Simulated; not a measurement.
**Cost against accuracy in the optics of WS2 (model structure)**

How far do the settings move the optical read-outs of WS2 (model structure)? The structure is a model built here, which may or may not match a known phase.

Program: an electronic-structure code. Level of theory: DFT, PBE, plane-wave PAW, default files, scalar-relativistic, independent-particle optical response without local fields. Results are calculated unless marked as measured.

Report form: the programs' logs are mostly left out.

## (1) Set-up

The cell holds 3 atoms: 1 W and 2 S. Cell: a = 3.232 Å, b = 3.232 Å, c = 30.184 Å, α = 90.0°, β = 90.0°, γ = 120.0°. All Mo replaced by W in a single layer of MoS2. Vacuum lies along c. The height across the vacuum is the one that the program set for its solve, not the one typed.

## (2) Relaxation

Spectra hang on bond lengths, so the cell is first brought to its minimum.

This step: DFT, PBE, plane-wave PAW, default files, scalar-relativistic, relaxation.

input.yaml

```yaml
crystal:
  lattice:
    - [3.23168352, 0.0, 0.0]
    - [-1.61584176, 2.79872002, 0.0]
    - [0.0, 0.0, 19.130296]
  atoms:
    - { symbol: W, position: [0.0, 0.0, 0.5] }
    - { symbol: S, position: [0.66666667, 0.33333333, 0.41656653] }
    - { symbol: S, position: [0.66666667, 0.33333333, 0.58343347] }
  periodic: [true, true, false]
kpoints:
  mp_grid: { grid: [9, 9, 1] }
scf:
  occupations: { method: fermi_dirac, width: 0.05 }
hamiltonian:
  xc: pbe
  pseudopotentials: { kind: paw }
output:
  forces: true
  stress: true
relax:
  f_tol: 0.02
  max_steps: 50
  cell: {}
```

On the command line:

```sh
$ dft run input.yaml --threads 4 --pin off --max-ram 8192MiB --backend cpu --events-out ev --progress --plain --runs-dir out
```

It took 8.1 s on 4 threads of Arm Neoverse V2, shared host; peak memory 0.49 GiB.

With the open boundary the program solves in a cell lengthened to 30.2 Å along the normal; volumes below are of that cell.

Relaxation path:

```csv
step,energy less that of the first step (eV),largest force component (eV/Å),volume (Å³)
1,0.0000,0.7353,273.01
2,-0.0398,0.4198,265.46
3,-0.0478,0.0745,264.43
4,-0.0485,0.0038,265.73
5,-0.0485,0.0001,265.57
6*,-0.0483,0.0002,265.57
```

Relaxation steps marked * repeat the geometry before them on a plane-wave basis chosen anew for their cell, so energy and pressure can jump there.

The run keeps the 12 symmetry operations that it works with, so distortions that break them were not tested.

```csv
cell as run,before,after,change
a (Å),3.232,3.187,-1.4 %
b (Å),3.232,3.187,-1.4 %
```

The atoms that moved most (Å, along periodic axes as changes of fractional coordinates times the final cell, across vacuum about the mean position):

```csv
atom,dx,dy,dz,length
S2,0.000,0.000,0.025,0.025
S3,0.000,0.000,-0.025,0.025
```

The relaxed structure:

```xyz
3
Lattice="3.1874 0.0000 0.0000 -1.5937 2.7603 0.0000 0.0000 0.0000 30.1844" Properties=species:S:1:pos:R:3
W     0.0000    0.0000    9.5651
S     1.5937    0.9201    7.9939
S     1.5937    0.9201   11.1363
```

The relaxation ends with a largest force component of 2.1e-4 eV/Å.

## (3) Spectrum

With the density converged, the vertical transitions are summed over the zone.

This step: DFT, PBE, plane-wave PAW, default files, scalar-relativistic, independent-particle optical response without local fields.

input.yaml

```yaml
crystal:
  lattice:
    - [3.1873655038, 0.0, 0.0]
    - [-1.5936827519, 2.7603394975, 0.0]
    - [0.0, 0.0, 18.14]
  atoms:
    - { symbol: W, position: [0.0, 0.0, 0.5] }
    - { symbol: S, position: [0.6666666667, 0.3333333333, 0.413384777] }
    - { symbol: S, position: [0.6666666667, 0.3333333333, 0.586615223] }
kpoints:
  mp_grid: { grid: [10, 10, 1] }
scf:
  occupations: { method: fixed }
hamiltonian:
  xc: pbe
  pseudopotentials: { kind: paw }
output:
  optics:
    e_range: [0, 20]
    de: 0.05
    sigma: 0.05
    nscf_kmesh: { grid: [18, 18, 1] }
    bands: { spectra_wanted_up_to: 20 }
```

Elapsed: 28 s, on 4 threads; peak memory 0.99 GiB; 1.8 min of CPU time.

Read-outs, printed or worked out from the files:

* static polarisability along x: 6.589 Å
* onset (0.5 % absorbance, or the direct gap if higher): 1.810 eV
* strongest absorbance peak: 3.040 eV
* peak absorbance: 27.84 %
* least direct gap on the mesh: 1.810 eV
* bands summed: 67
* spectra valid up to: 26.98 eV
* program's estimate of the k-sum error in Im epsilon: 0.12 %
* electrons in the f-sum: 21.86

The absorbance of the free sheet, E ∥ x or y has structure finer than the step of the table below, so its rows give means over 0.5 eV, whole bins alone (the curve runs from 0 to 20 eV). Peaks (eV: height): 3.05: 27.7, 4.10: 20.6, 4.50: 19.1, 5.70: 19.7, 6.60: 20.2, 7.35: 19.1, 11.35: 17.0.

Absorbance of the free sheet, E ∥ x or y against photon energy; means over each step:

```csv
photon energy (eV),"absorbance of the free sheet, E ∥ x or y (%)"
1.0,0
1.5,0.0105
2.0,3.73
2.5,7.00
3.0,20.6
3.5,12.5
4.0,14.5
4.5,16.7
5.0,16.2
5.5,15.8
6.0,14.7
6.5,15.7
7.0,14.3
7.5,12.2
8.0,9.64
8.5,11.6
9.0,8.70
9.5,10.6
10.0,12.7
10.5,11.7
11.0,13.6
11.5,12.9
12.0,11.5
12.5,10.8
13.0,11.0
13.5,8.32
14.0,8.94
14.5,6.92
15.0,6.88
15.5,5.81
16.0,6.62
16.5,4.62
17.0,3.82
17.5,3.82
18.0,3.36
18.5,2.59
19.0,2.06
19.5,1.66
```

## (4) Sum at the mesh points, 17×17×1

How good is the plain sum over mesh points?

input.yaml: that of step 3 with these lines changed.

```diff
@@ -21,3 +21,4 @@
     sigma: 0.05
-    nscf_kmesh: { grid: [18, 18, 1] }
+    nscf_kmesh: { grid: [17, 17, 1] }
+    kdotp_interpolation: "off"
     bands: { spectra_wanted_up_to: 20 }
```

Elapsed: 16 s, on 4 threads; peak memory 0.6 GiB; 62 s of CPU time.

Read-outs, printed or worked out from the files:

| Item | Value |
| --- | --- |
| static polarisability along x | 6.590 Å |
| least direct gap on the mesh | 1.930 eV |
| spectra valid up to | 27.07 eV |

The sum runs over mesh points 0.13 Å⁻¹ apart with no interpolation, so peaks are partly noise of the mesh and static values carry its error.

The absorbance of the free sheet has structure finer than the step of the table below, so its rows give means over 0.5 eV, whole bins alone (the curve runs from 0 to 20 eV). Peaks (eV: height): base run 3.05: 27.7, 4.10: 20.6, 4.50: 19.1, 5.70: 19.7, 6.60: 20.2, 7.35: 19.1, 11.35: 17.0; sum at the mesh points, 17×17×1 2.85: 26.5, 3.05: 30.8, 3.55: 22.5, 4.25: 25.5, 4.70: 25.6, 4.85: 24.9, 6.10: 22.0.

The runs together. Table of absorbance of the free sheet by photon energy; means over each step:

```csv
photon energy (eV),base run (%),"sum at the mesh points, 17×17×1 (%)"
1.0,0,0
1.5,0.0105,0
2.0,3.73,2.94
2.5,7.00,6.85
3.0,20.6,20.7
3.5,12.5,11.5
4.0,14.5,15.1
4.5,16.7,16.6
5.0,16.2,15.0
5.5,15.8,16.3
6.0,14.7,14.2
6.5,15.7,15.0
7.0,14.3,15.5
7.5,12.2,11.0
8.0,9.64,9.85
8.5,11.6,11.7
9.0,8.70,8.07
9.5,10.6,11.2
10.0,12.7,12.1
10.5,11.7,12.0
11.0,13.6,13.9
11.5,12.9,12.5
12.0,11.5,11.7
12.5,10.8,10.1
13.0,11.0,11.2
13.5,8.32,8.49
14.0,8.94,8.74
14.5,6.92,7.13
15.0,6.88,6.66
15.5,5.81,5.81
16.0,6.62,6.77
16.5,4.62,4.25
17.0,3.82,3.89
17.5,3.82,4.04
18.0,3.36,3.13
18.5,2.59,2.58
19.0,2.06,2.16
19.5,1.66,1.72
```

The static polarisability stays at 6.59 Å and the least direct gap goes from 1.81 to 1.93 eV, in 57 % of the base run's time.

## (5) Functional LDA

The cell stays as it is, so only the potential changes with the functional.

This step: DFT, LDA, plane-wave PAW, default files, scalar-relativistic, independent-particle optical response without local fields.

input.yaml: that of step 4 with these lines changed.

```diff
@@ -14,3 +14,3 @@
 hamiltonian:
-  xc: pbe
+  xc: lda
   pseudopotentials: { kind: paw }
@@ -21,4 +21,3 @@
     sigma: 0.05
-    nscf_kmesh: { grid: [17, 17, 1] }
-    kdotp_interpolation: "off"
+    nscf_kmesh: { grid: [18, 18, 1] }
     bands: { spectra_wanted_up_to: 20 }
```

It took 31 s on 4 threads; peak memory 0.99 GiB.

This step gave:

| Property | Result |
| --- | --- |
| static polarisability along x | 6.753 Å |
| onset (0.5 % absorbance, or the direct gap if higher) | 1.791 eV |
| strongest absorbance peak | 3.046 eV |
| peak absorbance | 29.06 % |
| least direct gap on the mesh | 1.791 eV |
| bands summed | 66 |
| spectra valid up to | 26.79 eV |
| electrons in the f-sum | 21.80 |

The absorbance of the free sheet has structure finer than the step of the table below, so its rows give means over 0.5 eV, whole bins alone (the curve runs from 0 to 20 eV). Peaks (eV: height): base run 3.05: 27.7, 4.10: 20.6, 4.50: 19.1, 5.70: 19.7, 6.60: 20.2, 7.35: 19.1, 11.35: 17.0; functional LDA 3.05: 29.0, 4.00: 20.7, 4.50: 19.2, 5.55: 19.1, 6.50: 20.3, 7.30: 18.8, 11.25: 17.1.

The runs together. Table of absorbance of the free sheet by photon energy; means over each step:

```csv
photon energy (eV),base run (%),functional LDA (%)
1.0,0,0
1.5,0.0105,0.0304
2.0,3.73,3.84
2.5,7.00,7.53
3.0,20.6,20.6
3.5,12.5,12.3
4.0,14.5,16.5
4.5,16.7,16.7
5.0,16.2,16.1
5.5,15.8,16.1
6.0,14.7,14.4
6.5,15.7,16.5
7.0,14.3,14.3
7.5,12.2,10.6
8.0,9.64,10.3
8.5,11.6,11.5
9.0,8.70,8.79
9.5,10.6,11.4
10.0,12.7,12.7
10.5,11.7,11.1
11.0,13.6,14.0
11.5,12.9,12.1
12.0,11.5,10.8
12.5,10.8,10.4
13.0,11.0,11.0
13.5,8.32,7.69
14.0,8.94,8.76
14.5,6.92,6.66
15.0,6.88,6.65
15.5,5.81,6.12
16.0,6.62,6.11
16.5,4.62,4.50
17.0,3.82,3.64
17.5,3.82,3.76
18.0,3.36,3.18
18.5,2.59,2.51
19.0,2.06,2.06
19.5,1.66,1.59
```

The static polarisability goes from 6.59 to 6.75 Å, the least direct gap goes from 1.81 to 1.79 eV, the onset goes from 1.81 to 1.79 eV and the strongest peak goes from 3.04 to 3.05 eV, at about the same cost.

## (6) A changed input

In this try the input is made faulty on purpose, to show what that does.

This step: DFT, PBE, plane-wave PAW, default files, scalar-relativistic, independent-particle optical response without local fields.

input.yaml: that of step 5 with these lines changed.

```diff
@@ -13,4 +13,6 @@
   occupations: { method: fixed }
+  max_iter: 3
+  convergence: { accept_max_iter: true }
 hamiltonian:
-  xc: lda
+  xc: pbe
   pseudopotentials: { kind: paw }
```

Elapsed: 32 s, on 4 threads; peak memory 0.99 GiB.

The fault put into the input: a ground state stopped after two or three iterations (scf.convergence = {"accept_max_iter": true}).

The cure is to go back to the base run's input.

## (7) Uniaxial strain, x -4.0 %

How does the response follow a deformation of the cell?

input.yaml, the sections that differ from step 6:

```yaml
crystal:
  lattice:
    - [3.0598708837, 0.0, 0.0]
    - [-1.5299354418, 2.7603394975, 0.0]
    - [0.0, 0.0, 18.14]
  atoms:
    - { symbol: W, position: [0.0, 0.0, 0.5] }
    - { symbol: S, position: [0.6666666667, 0.3333333333, 0.413384777] }
    - { symbol: S, position: [0.6666666667, 0.3333333333, 0.586615223] }
scf:
  occupations: { method: fixed }
# kpoints, hamiltonian, output: as in step 6
```

The job ended after 62 s (4 threads; peak memory 1.4 GiB).

This step gave:

```
static polarisability along x                         : 6.342 Å
onset (0.5 % absorbance, or the direct gap if higher) : 2.036 eV
strongest absorbance peak                             : 4.258 eV
peak absorbance                                       : 26.51 %
least direct gap on the mesh                          : 2.036 eV
bands summed                                          : 65
spectra valid up to                                   : 27.42 eV
electrons in the f-sum                                : 21.88
```

The atoms keep their fractional positions in the strained cell; they aren't relaxed.

The static polarisability goes from 6.59 to 6.34 Å, the least direct gap goes from 1.81 to 2.04 eV, the onset goes from 1.81 to 2.04 eV and the strongest peak, at 3.04 eV before, now lies at 4.26 eV (another peak of like height takes the lead), at 2.2 times the base run's time.

## (8) Functional PBEsol

Another local or semilocal functional on the same cell shows how much of the result is the choice of functional.

This step: DFT, PBEsol, plane-wave PAW, default files, scalar-relativistic, independent-particle optical response without local fields.

input.yaml: that of step 7 with these lines changed.

```diff
@@ -2,4 +2,4 @@
   lattice:
-    - [3.0598708837, 0.0, 0.0]
-    - [-1.5299354418, 2.7603394975, 0.0]
+    - [3.1873655038, 0.0, 0.0]
+    - [-1.5936827519, 2.7603394975, 0.0]
     - [0.0, 0.0, 18.14]
@@ -14,3 +14,3 @@
 hamiltonian:
-  xc: pbe
+  xc: pbesol
   pseudopotentials: { kind: paw }
```

It took 31 s on 4 threads; peak memory 1 GiB.

This step gave:

| Item | Value |
| --- | --- |
| static polarisability along x | 6.664 Å |
| onset (0.5 % absorbance, or the direct gap if higher) | 1.799 eV |
| strongest absorbance peak | 3.052 eV |
| peak absorbance | 28.84 % |
| least direct gap on the mesh | 1.799 eV |
| bands summed | 67 |
| spectra valid up to | 27.05 eV |
| electrons in the f-sum | 21.87 |

The absorbance of the free sheet has structure finer than the step of the table below, so its rows give means over 0.5 eV, whole bins alone (the curve runs from 0 to 20 eV). Peaks (eV: height): base run 3.05: 27.7, 4.10: 20.6, 4.50: 19.1, 5.70: 19.7, 6.60: 20.2, 7.35: 19.1, 11.35: 17.0; functional PBEsol 3.05: 28.8, 4.05: 20.1, 4.50: 19.3, 5.65: 19.0, 6.60: 19.7, 7.35: 20.3, 11.25: 18.2.

The runs together. Absorbance of the free sheet against photon energy; means over each step:

```csv
photon energy (eV),base run (%),functional PBEsol (%)
1.0,0,0
1.5,0.0105,0.0193
2.0,3.73,3.78
2.5,7.00,6.74
3.0,20.6,20.8
3.5,12.5,12.4
4.0,14.5,15.7
4.5,16.7,16.7
5.0,16.2,16.2
5.5,15.8,16.0
6.0,14.7,14.5
6.5,15.7,16.0
7.0,14.3,14.3
7.5,12.2,11.9
8.0,9.64,9.92
8.5,11.6,11.8
9.0,8.70,9.01
9.5,10.6,10.8
10.0,12.7,13.0
10.5,11.7,11.3
11.0,13.6,14.1
11.5,12.9,12.3
12.0,11.5,11.2
12.5,10.8,10.6
13.0,11.0,10.9
13.5,8.32,7.94
14.0,8.94,8.67
14.5,6.92,6.68
15.0,6.88,6.67
15.5,5.81,5.82
16.0,6.62,6.48
16.5,4.62,4.52
17.0,3.82,3.75
17.5,3.82,3.74
18.0,3.36,3.29
18.5,2.59,2.51
19.0,2.06,2.07
19.5,1.66,1.62
```

The static polarisability goes from 6.59 to 6.66 Å, the least direct gap goes from 1.81 to 1.80 eV, the onset goes from 1.81 to 1.80 eV and the strongest peak goes from 3.04 to 3.05 eV, at about the same cost.

## (9) Runs side by side

Missteps, static runs and runs along another axis are left out of this table.

Times are for 4 threads of Arm Neoverse V2, shared host. The series side by side:

```csv
no.,run,static polarisability along x (Å),least direct gap on the mesh (eV),time,memory (GiB)
1,spectrum,6.589,1.810,28 s,0.99
2,"sum at the mesh points, 17×17×1 (k not converged)",6.590,1.930,16 s,0.60
3,functional LDA,6.753,1.791,31 s,0.99
4,"uniaxial strain, x -4.0 %",6.342,2.036,62 s,1.4
5,functional PBEsol,6.664,1.799,31 s,1.00
```

## (10) What came out

```json
{
  "static polarisability along x": "6.59 Å",
  "onset (0.5 % absorbance, or the direct gap if higher)": "1.81 eV",
  "strongest absorbance peak": "3.04 eV",
  "peak absorbance": "27.8 %"
}
```

**Reading.** The static polarisability, missteps apart, moves most in “uniaxial strain, x -4.0 %” (-4 %), “functional LDA” (+2 %) and “functional PBEsol” (+1 %). It changes by under 1 % in “sum at the mesh points, 17×17×1”. Lines 0.05 eV wide carry a tail of absorption under the direct gap, past the threshold already at 1.76 eV. Across the runs of step 9 the static polarisability along x runs from 6.34 Å (uniaxial strain, x -4.0 %) to 6.75 Å (functional LDA), while the wall time spans a factor of 3.8. Excitons and phonon-assisted transitions are missing, and so are local fields; PBE gaps are as a rule too small, which pulls the onset down and the polarisability up. In the base run ε includes the program's bounded estimate of what the bands above those summed add. Spin-orbit coupling is left out although heavy atoms are present. In the base run the cell is 18.1 Å high, and the in-plane polarisability is (ε − 1) times that height over 4π; a run in another cell uses its own height.

[Logs are printed without paths, hosts, clocks, repeated set-up lines and the standing remarks that a program may print on its own settings, such as how far it seeks lower states.]

[Hosts, paths, dates, database ids (printed as entryN), source tags and the programs' standing remarks are cut or masked in the printed files.]
